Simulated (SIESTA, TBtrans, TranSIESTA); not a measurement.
# point contact of two Rh(111) tips, apexes (Rh and Rh) 2.71 Å apart as built, 3 x 3 cell (relaxed at zero bias, lead layers held): electron transport

The experiment to be met: low-temperature conductance histograms of Rh, Pd, Ir and Pt show a single peak, centred between 1.5 and 2.5 G0, taken as a one-atom contact (Quantum properties of atomic-sized conductors (review, 2002), arXiv cond-mat/0208239). Which level of theory is enough for the transmission of point contact of two Rh(111) tips, apexes (Rh and Rh) 2.71 Å apart as built, 3 x 3 cell (relaxed at zero bias, lead layers held)? The current runs along the third cell vector; the first and last atoms are layers of the leads.

Method: PBE, numerical atomic orbitals (SZP), PseudoDojo norm-conserving files converted to PSML; other levels are named step by step, in the first sound run; inputs show where later runs differ, in SIESTA 5.4.2, TBtrans 5.4.2 and TranSIESTA 5.4.2.

### Step 1. The structure

The cell holds 71 atoms: 71 Rh. Cell: a = 8.125 Å, b = 8.125 Å, c = 24.601 Å, α = 90.0°, β = 90.0°, γ = 60.0°. Regions: left electrode layer, 27 atoms (27 Rh); scattering region, 17 atoms (17 Rh); right electrode layer, 27 atoms (27 Rh). The structure's axis is c.

### Step 2. Relaxation with the leads held

Contact distances set the coupling to the leads, so they are relaxed before any transport step; the lead layers are held so that they stay copies of the electrode cell.

RELAX.fdf

```
SystemLabel RELAX
NumberOfAtoms 71
NumberOfSpecies 1
%block ChemicalSpeciesLabel
  1 45 Rh
%endblock ChemicalSpeciesLabel
LatticeConstant 1.0 Ang
%block LatticeVectors
  8.124657 0.000000 0.000000
  4.062328 7.036159 0.000000
  0.000000 0.000000 24.601390
%endblock LatticeVectors
AtomicCoordinatesFormat Ang
%block AtomicCoordinatesAndAtomicSpecies
  0.000000 0.000000 1.105626 1
  1.354109 2.345386 1.105626 1
  2.708219 4.690773 1.105626 1
  2.708219 0.000000 1.105626 1
  4.062328 2.345386 1.105626 1
  5.416438 4.690773 1.105626 1
  5.416438 0.000000 1.105626 1
  6.770547 2.345386 1.105626 1
  8.124657 4.690773 1.105626 1
  1.354109 0.781795 3.316877 1
  2.708219 3.127182 3.316877 1
  4.062328 5.472568 3.316877 1
  4.062328 0.781795 3.316877 1
  5.416438 3.127182 3.316877 1
  6.770547 5.472568 3.316877 1
  6.770547 0.781795 3.316877 1
  8.124657 3.127182 3.316877 1
  9.478766 5.472568 3.316877 1
  2.708219 1.563591 5.528129 1
  4.062328 3.908977 5.528129 1
  5.416438 6.254364 5.528129 1
  5.416438 1.563591 5.528129 1
  6.770547 3.908977 5.528129 1
  8.124657 6.254364 5.528129 1
  8.124657 1.563591 5.528129 1
  9.478766 3.908977 5.528129 1
  10.832876 6.254364 5.528129 1
  5.416438 4.690773 7.739380 1
  4.062328 2.345386 7.739380 1
  6.770547 2.345386 7.739380 1
  5.416438 3.127182 9.840069 1
  5.416438 3.127182 12.550069 1
  5.416438 4.690773 14.650758 1
  4.062328 2.345386 14.650758 1
  6.770547 2.345386 14.650758 1
  2.708219 1.563591 16.862010 1
  4.062328 3.908977 16.862010 1
  5.416438 6.254364 16.862010 1
  5.416438 1.563591 16.862010 1
  6.770547 3.908977 16.862010 1
  8.124657 6.254364 16.862010 1
  8.124657 1.563591 16.862010 1
  9.478766 3.908977 16.862010 1
  10.832876 6.254364 16.862010 1
  0.000000 0.000000 19.073261 1
  1.354109 2.345386 19.073261 1
  2.708219 4.690773 19.073261 1
  2.708219 0.000000 19.073261 1
  4.062328 2.345386 19.073261 1
  5.416438 4.690773 19.073261 1
  5.416438 0.000000 19.073261 1
  6.770547 2.345386 19.073261 1
  8.124657 4.690773 19.073261 1
  1.354109 0.781795 21.284513 1
  2.708219 3.127182 21.284513 1
  4.062328 5.472568 21.284513 1
  4.062328 0.781795 21.284513 1
  5.416438 3.127182 21.284513 1
  6.770547 5.472568 21.284513 1
  6.770547 0.781795 21.284513 1
  8.124657 3.127182 21.284513 1
  9.478766 5.472568 21.284513 1
  2.708219 1.563591 23.495764 1
  4.062328 3.908977 23.495764 1
  5.416438 6.254364 23.495764 1
  5.416438 1.563591 23.495764 1
  6.770547 3.908977 23.495764 1
  8.124657 6.254364 23.495764 1
  8.124657 1.563591 23.495764 1
  9.478766 3.908977 23.495764 1
  10.832876 6.254364 23.495764 1
%endblock AtomicCoordinatesAndAtomicSpecies
XC.Functional GGA
XC.Authors PBE
PAO.BasisSize SZP
PAO.EnergyShift 0.01 Ry
PAO.SplitNorm 0.15
Mesh.Cutoff 300 Ry
ElectronicTemperature 800 K
Spin non-polarized
MaxSCFIterations 100
SCF.MustConverge false
SCF.DM.Tolerance 0.0002
SCF.H.Tolerance 0.002 eV
SCF.Mixer.Method Pulay
SCF.Mixer.Weight 0.05
SCF.Mixer.History 10
WriteMullikenPop 1
%block kgrid.MonkhorstPack
  4 0 0 0.0
  0 4 0 0.0
  0 0 2 0.0
%endblock kgrid.MonkhorstPack
MD.TypeOfRun Broyden
MD.Steps 30
MD.MaxForceTol 0.05 eV/Ang
MD.MaxDispl 0.15 Ang
Geometry.Must.Converge false
WriteForces true
WriteMDXmol true
%block Geometry.Constraints
  atom [1 -- 27]
  atom [36 -- 71]
%endblock Geometry.Constraints
```

On the command line:

```sh
> OMP_NUM_THREADS=1 mpirun -n 8 siesta RELAX.fdf > relax.out
```

Log:

```text
[set-up: chosen lines alone; mixer, timer, moment and ruler lines and repeats of a warning are left out throughout]
                           *  WELCOME TO SIESTA  *
reinit: Reading from file RELAX.fdf
reinit: System Label: RELAX
Semicore shell(s) with  8 electrons included in the valence for Rh
%block PAO.Basis                 # Define Basis set
# WARNING: This information might be incomplete!
Rh                    5                    # Species label, number of l-shells
 n=4   0   1                         # n, l, Nzeta
   2.635
   1.000
 n=5   0   1                         # n, l, Nzeta
   7.297
   1.000
 n=4   1   1                         # n, l, Nzeta
   2.985
   1.000
 n=5   1   1                         # n, l, Nzeta
   7.297
   1.000
 n=4   2   1                         # n, l, Nzeta
   4.772
   1.000
%endblock PAO.Basis
siesta: System type = bulk
initatomlists: Number of atoms, orbitals, and projectors:     71   923  1278
redata: Spin configuration                          = none
redata: Mesh Cutoff                                 =   300.0000 Ry
redata: Max. number of SCF Iter                     =      100
Total number of electrons:  1207.000000
siesta: k-grid: Number of k-points = 23
  [ 1 -- 27 ]
  [ 36 -- 71 ]
                        Begin Broyden opt. move =      0
Attempting to read DM from file... Failed...
InitMesh: MESH = 80 x 80 x 270 = 1728000
InitMesh: Mesh cutoff (required, used) =   300.000   332.897 Ry
[...]
iscf     Eharris(eV)        E_KS(eV)     FreeEng(eV)     dDmax    Ef(eV) dHmax(eV)
   scf:    1  -224038.201036  -225740.738314  -225742.054277  0.543435 -0.924552 74.137426
   scf:    2  -155714.487006  -205204.786027  -205205.923032  1.772737 -1.643678457.487224
   scf:    3  -224457.522027  -226339.391139  -226340.787509  1.616769 -1.378538 31.886037
   scf:    4  -226000.712202  -226282.333593  -226283.724362  0.145254 -1.441424 38.431472
   scf:    5  -226382.749664  -226390.368196  -226391.725208  0.176918 -1.602730 19.668406
   scf:    6  -226357.720210  -226436.180159  -226437.813557  0.431160 -2.526562 29.347219
   scf:    7  -226482.802295  -226473.517885  -226475.090718  0.366521 -2.673649  6.948742
   scf:    8  -226492.040610  -226487.331550  -226489.017379  0.118244 -3.350120  3.122442
   scf:    9  -226484.328616  -226487.621907  -226489.358668  0.084029 -3.436486  5.454630
   scf:   10  -226488.499016  -226488.918029  -226490.683667  0.069114 -3.517681  4.855322
   scf:   11  -226494.624262  -226493.059350  -226494.846981  0.038635 -3.591445  1.276064
   scf:   12  -226493.857191  -226493.693546  -226495.513714  0.037478 -3.607227  1.483739
[... 128 or more further cycles, with the geometry moves between them ...]
   scf:    1  -226494.195769  -226494.305637  -226496.109834  0.005155 -3.604335  0.776990
   scf:    2  -220555.398540  -224518.660339  -224520.334002  0.467429 -3.490978136.363843
   scf:    3  -226507.188538  -226494.372098  -226496.172770  0.466151 -3.603548  0.239730
   scf:    4  -226494.370559  -226494.373218  -226496.174378  0.001084 -3.603639  0.177222
   scf:    5  -226494.374180  -226494.374500  -226496.176021  0.000918 -3.603696  0.058147
   scf:    6  -226494.374246  -226494.374457  -226496.176187  0.000602 -3.603676  0.009679
   scf:    7  -226494.374317  -226494.374401  -226496.176182  0.000275 -3.603628  0.015264
   scf:    8  -226494.374381  -226494.374395  -226496.176184  0.000188 -3.603587  0.014505
   scf:    9  -226494.374515  -226494.374458  -226496.176206  0.000294 -3.603447  0.009709
   scf:   10  -226494.374607  -226494.374539  -226496.176222  0.000418 -3.603241  0.004100
   scf:   11  -226494.374558  -226494.374549  -226496.176223  0.000167 -3.603190  0.003269
   scf:   12  -226494.374536  -226494.374542  -226496.176224  0.000065 -3.603189  0.001906
SCF Convergence by DM+H criterion
max |DM_out - DM_in|         :     0.0000648368
max |H_out - H_in|      (eV) :     0.0019056277
SCF cycle converged after 12 iterations
[...]
siesta: E_KS(eV) =          -226494.3745
[...]
Max    0.036357    constrained
[...]
outcoor: Relaxed atomic coordinates (Ang):
[...]
siesta: Final energy (eV):
siesta:  Band Struct. =  -37129.030711
siesta:       Kinetic =   74966.128899
siesta:       Hartree =  392928.354268
siesta:         Edftu =       0.000000
siesta:       Eso     =       0.000000
siesta:    Ext. field =       0.000000
siesta:         Exch. =  -34333.992237
siesta:         Corr. =   -2169.969823
siesta:     Bulk bias =       0.000000
siesta:   Exch.-corr. =  -36503.962061
siesta:  Ion-electron = -867698.762475
siesta:       Ion-ion =  209813.866826
siesta:       Ekinion =       0.000000
siesta: D3 dispersion =       0.000000
siesta:         Total = -226494.374542
siesta:         Fermi =      -3.603189
[...]
WARNING: BASIS_ENTHALPY and BASIS_HARRIS_ENTHALPY files are deprecated. They will be removed in future releases.
[...]
Job completed
Job completed
```

Wall time 1.7 h (8 MPI ranks of Arm Neoverse N1, shared host); peak memory 2.2 GiB.

Step by step:

| step | energy less that of the first step (eV) |
| --- | --- |
| 1 | 0.0000 |
| 2 | -0.1883 |
| 3 | -0.3837 |
| 4 | -0.1999 |
| 5 | -0.3046 |
| 6 | -0.3250 |
| 7 | -0.3908 |
| 8 | -0.4161 |
| 9 | -0.4168 |

The atoms that moved most (Å):

| atom | dx | dy | dz | length |
| --- | --- | --- | --- | --- |
| Rh33 | -0.001 | -0.066 | 0.070 | 0.096 |
| Rh35 | -0.057 | 0.032 | 0.070 | 0.096 |
| Rh34 | 0.056 | 0.032 | 0.069 | 0.095 |
| Rh28 | -0.003 | -0.070 | -0.064 | 0.094 |
| Rh30 | -0.062 | 0.032 | -0.064 | 0.094 |
| Rh29 | 0.056 | 0.032 | -0.065 | 0.091 |
| Rh32 | 0.000 | 0.000 | 0.055 | 0.055 |
| Rh31 | 0.000 | 0.000 | -0.052 | 0.052 |

Numbers from this step:

```
free energy                            : -226496.1762 eV
Fermi energy                           : -3.603 eV
orbitals                               : 923
largest force component on a free atom : 0.03636 eV/Å
geometry steps                         : 10
```

The path lists 9 of the run's 10 geometries; the energy of the last one is missing from the table. From the first geometry to the last the energy changes by -0.417 eV.

### Step 3. One principal layer of the lead

This step: PBE, numerical atomic orbitals (SZP), PseudoDojo norm-conserving files converted to PSML; periodic bulk run (SIESTA 5.4.2).

System of this step: principal layer of the lead. The cell holds 27 atoms: 27 Rh. Its edges and angles: a = 8.125 Å, b = 8.125 Å, c = 6.634 Å, α = 90.0°, β = 90.0°, γ = 60.0°. The structure's axis is c.

First the electrode alone: a periodic run of one principal layer, saved for the self-energies. Its Fermi level is the reference for all that follows.

ELEC.fdf

```
SystemLabel ELEC
NumberOfAtoms 27
NumberOfSpecies 1
%block ChemicalSpeciesLabel
  1 45 Rh
%endblock ChemicalSpeciesLabel
LatticeConstant 1.0 Ang
%block LatticeVectors
  8.124657 0.000000 0.000000
  4.062328 7.036159 0.000000
  0.000000 0.000000 6.633755
%endblock LatticeVectors
AtomicCoordinatesFormat Ang
%block AtomicCoordinatesAndAtomicSpecies
  0.000000 0.000000 1.105626 1
  1.354109 2.345386 1.105626 1
  2.708219 4.690773 1.105626 1
  2.708219 0.000000 1.105626 1
  4.062328 2.345386 1.105626 1
  5.416438 4.690773 1.105626 1
  5.416438 0.000000 1.105626 1
  6.770547 2.345386 1.105626 1
  8.124657 4.690773 1.105626 1
  1.354109 0.781795 3.316877 1
  2.708219 3.127182 3.316877 1
  4.062328 5.472568 3.316877 1
  4.062328 0.781795 3.316877 1
  5.416438 3.127182 3.316877 1
  6.770547 5.472568 3.316877 1
  6.770547 0.781795 3.316877 1
  8.124657 3.127182 3.316877 1
  9.478766 5.472568 3.316877 1
  2.708219 1.563591 5.528129 1
  4.062328 3.908977 5.528129 1
  5.416438 6.254364 5.528129 1
  5.416438 1.563591 5.528129 1
  6.770547 3.908977 5.528129 1
  8.124657 6.254364 5.528129 1
  8.124657 1.563591 5.528129 1
  9.478766 3.908977 5.528129 1
  10.832876 6.254364 5.528129 1
%endblock AtomicCoordinatesAndAtomicSpecies
XC.Functional GGA
XC.Authors PBE
PAO.BasisSize SZP
PAO.EnergyShift 0.01 Ry
PAO.SplitNorm 0.15
Mesh.Cutoff 300 Ry
ElectronicTemperature 300 K
Spin non-polarized
MaxSCFIterations 200
SCF.MustConverge true
SCF.DM.Tolerance 0.0001
SCF.H.Tolerance 0.001 eV
SCF.Mixer.Method Pulay
SCF.Mixer.Weight 0.05
SCF.Mixer.History 10
WriteMullikenPop 1
%block kgrid.MonkhorstPack
  4 0 0 0.0
  0 4 0 0.0
  0 0 14 0.0
%endblock kgrid.MonkhorstPack
Diag.ParallelOverK true
TS.HS.Save true
TS.DE.Save true
```

On the command line:

```sh
> OMP_NUM_THREADS=1 mpirun -n 8 siesta ELEC.fdf > periodic.lead.out
```

Log:

```text
[set-up: chosen lines alone; mixer, timer, moment and ruler lines and repeats of a warning are left out throughout]
                           *  WELCOME TO SIESTA  *
reinit: Reading from file ELEC.fdf
reinit: System Label: ELEC
Semicore shell(s) with  8 electrons included in the valence for Rh
%block PAO.Basis                 # Define Basis set
# WARNING: This information might be incomplete!
Rh                    5                    # Species label, number of l-shells
 n=4   0   1                         # n, l, Nzeta
   2.635
   1.000
 n=5   0   1                         # n, l, Nzeta
   7.297
   1.000
 n=4   1   1                         # n, l, Nzeta
   2.985
   1.000
 n=5   1   1                         # n, l, Nzeta
   7.297
   1.000
 n=4   2   1                         # n, l, Nzeta
   4.772
   1.000
%endblock PAO.Basis
siesta: System type = bulk
initatomlists: Number of atoms, orbitals, and projectors:     27   351   486
redata: Spin configuration                          = none
redata: Mesh Cutoff                                 =   300.0000 Ry
redata: Max. number of SCF Iter                     =      200
Total number of electrons:   459.000000
siesta: k-grid: Number of k-points = 124
Attempting to read DM from file... Failed...
InitMesh: MESH = 80 x 80 x 72 = 460800
InitMesh: Mesh cutoff (required, used) =   300.000   325.573 Ry
[...]
iscf     Eharris(eV)        E_KS(eV)     FreeEng(eV)     dDmax    Ef(eV) dHmax(eV)
   scf:    1   -85971.179471   -86115.057544   -86115.107884  0.543287 -0.628517  6.997541
   scf:    2   -86123.365044   -86119.245986   -86119.296909  0.023567 -0.842170  6.430053
   scf:    3   -86155.198750   -86142.607119   -86142.676702  0.203206 -3.246347  0.263806
   scf:    4   -86142.389305   -86142.567050   -86142.630488  0.017453 -2.998161  0.459800
   scf:    5   -86142.709516   -86142.643341   -86142.707830  0.005823 -3.084628  0.240273
   scf:    6   -86142.683300   -86142.670636   -86142.736911  0.006513 -3.180689  0.020784
   scf:    7   -86142.670771   -86142.670948   -86142.736796  0.001179 -3.163379  0.026222
   scf:    8   -86142.670488   -86142.670727   -86142.736509  0.000222 -3.160008  0.035096
   scf:    9   -86142.671493   -86142.671144   -86142.737004  0.000479 -3.166878  0.017679
mix: Pulay -- inversion failed, > SVD [rank/size] 4 / 8
   scf:   10   -86142.671241   -86142.671205   -86142.737143  0.000261 -3.170879  0.007145
   scf:   11   -86142.671212   -86142.671209   -86142.737159  0.000064 -3.171819  0.004745
   scf:   12   -86142.671193   -86142.671203   -86142.737172  0.000104 -3.173591  0.000457
   scf:   13   -86142.671197   -86142.671200   -86142.737172  0.000011 -3.173765  0.000002
SCF Convergence by DM+H criterion
max |DM_out - DM_in|         :     0.0000106943
max |H_out - H_in|      (eV) :     0.0000023110
SCF cycle converged after 13 iterations
[...]
siesta: E_KS(eV) =           -86142.6712
[...]
Max    0.015645    constrained
[...]
siesta: Final energy (eV):
siesta:  Band Struct. =  -14010.517623
siesta:       Kinetic =   28483.586851
siesta:       Hartree =   14117.638339
siesta:         Edftu =       0.000000
siesta:       Eso     =       0.000000
siesta:    Ext. field =       0.000000
siesta:         Exch. =  -13059.527486
siesta:         Corr. =    -830.443334
siesta:     Bulk bias =       0.000000
siesta:   Exch.-corr. =  -13889.970820
siesta:  Ion-electron =  -59212.449166
siesta:       Ion-ion =  -55641.476404
siesta:       Ekinion =       0.000000
siesta: D3 dispersion =       0.000000
siesta:         Total =  -86142.671200
siesta:         Fermi =      -3.173765
[...]
WARNING: BASIS_ENTHALPY and BASIS_HARRIS_ENTHALPY files are deprecated. They will be removed in future releases.
[...]
Mulliken Atomic Populations:
Atom #   charge [q] valence [e]  Species
     1    -0.000037   17.000037  Rh
     2    -0.000009   17.000009  Rh
     3    -0.000009   17.000009  Rh
     4    -0.000009   17.000009  Rh
     5     0.000043   16.999957  Rh
     6    -0.000009   17.000009  Rh
     7    -0.000009   17.000009  Rh
     8    -0.000009   17.000009  Rh
     9     0.000043   16.999957  Rh
    10    -0.000014   17.000014  Rh
    11     0.000005   16.999995  Rh
    12    -0.000014   17.000014  Rh
    13     0.000005   16.999995  Rh
    14     0.000005   16.999995  Rh
    15     0.000010   16.999990  Rh
    16    -0.000014   17.000014  Rh
    17     0.000010   16.999990  Rh
    18     0.000010   16.999990  Rh
    19     0.000010   16.999990  Rh
    20     0.000010   16.999990  Rh
    21    -0.000014   17.000014  Rh
    22     0.000010   16.999990  Rh
    23     0.000005   16.999995  Rh
    24     0.000005   16.999995  Rh
    25    -0.000014   17.000014  Rh
    26     0.000005   16.999995  Rh
    27    -0.000014   17.000014  Rh
--------------------
 Total    -0.000000
[...]
Job completed
Job completed
```

Elapsed: 99 s, on 8 MPI ranks; peak memory 1.8 GiB.

This step gave:

- free energy: -86142.7372 eV
- Fermi energy: -3.174 eV
- orbitals: 351
- largest coupling past the next principal layer: 0 eV

SIESTA lists orbital radii in bohr. The longest on the lead's atoms, 7.30 bohr, is 3.86 Å, so two such orbitals overlap up to 7.72 Å; the nearest atoms of layers two apart are 8.98 Å apart. The projectors of the pseudopotentials let the Hamiltonian reach a little farther than the overlap.

A principal layer may touch only the next one. The stored Hamiltonian has no element past the next layer.

(Continued in part 2 of 4.)

[Logs are printed without paths, hosts, clocks, repeated set-up lines and the standing remarks that a program may print on its own settings, such as how far it seeks lower states.]

[Hosts, paths, dates, database ids (printed as entryN), source tags and the programs' standing remarks are cut or masked in the printed files.]

[The hand estimate by Mott's formula is printed only where it lies within 25 % of the full integral.]
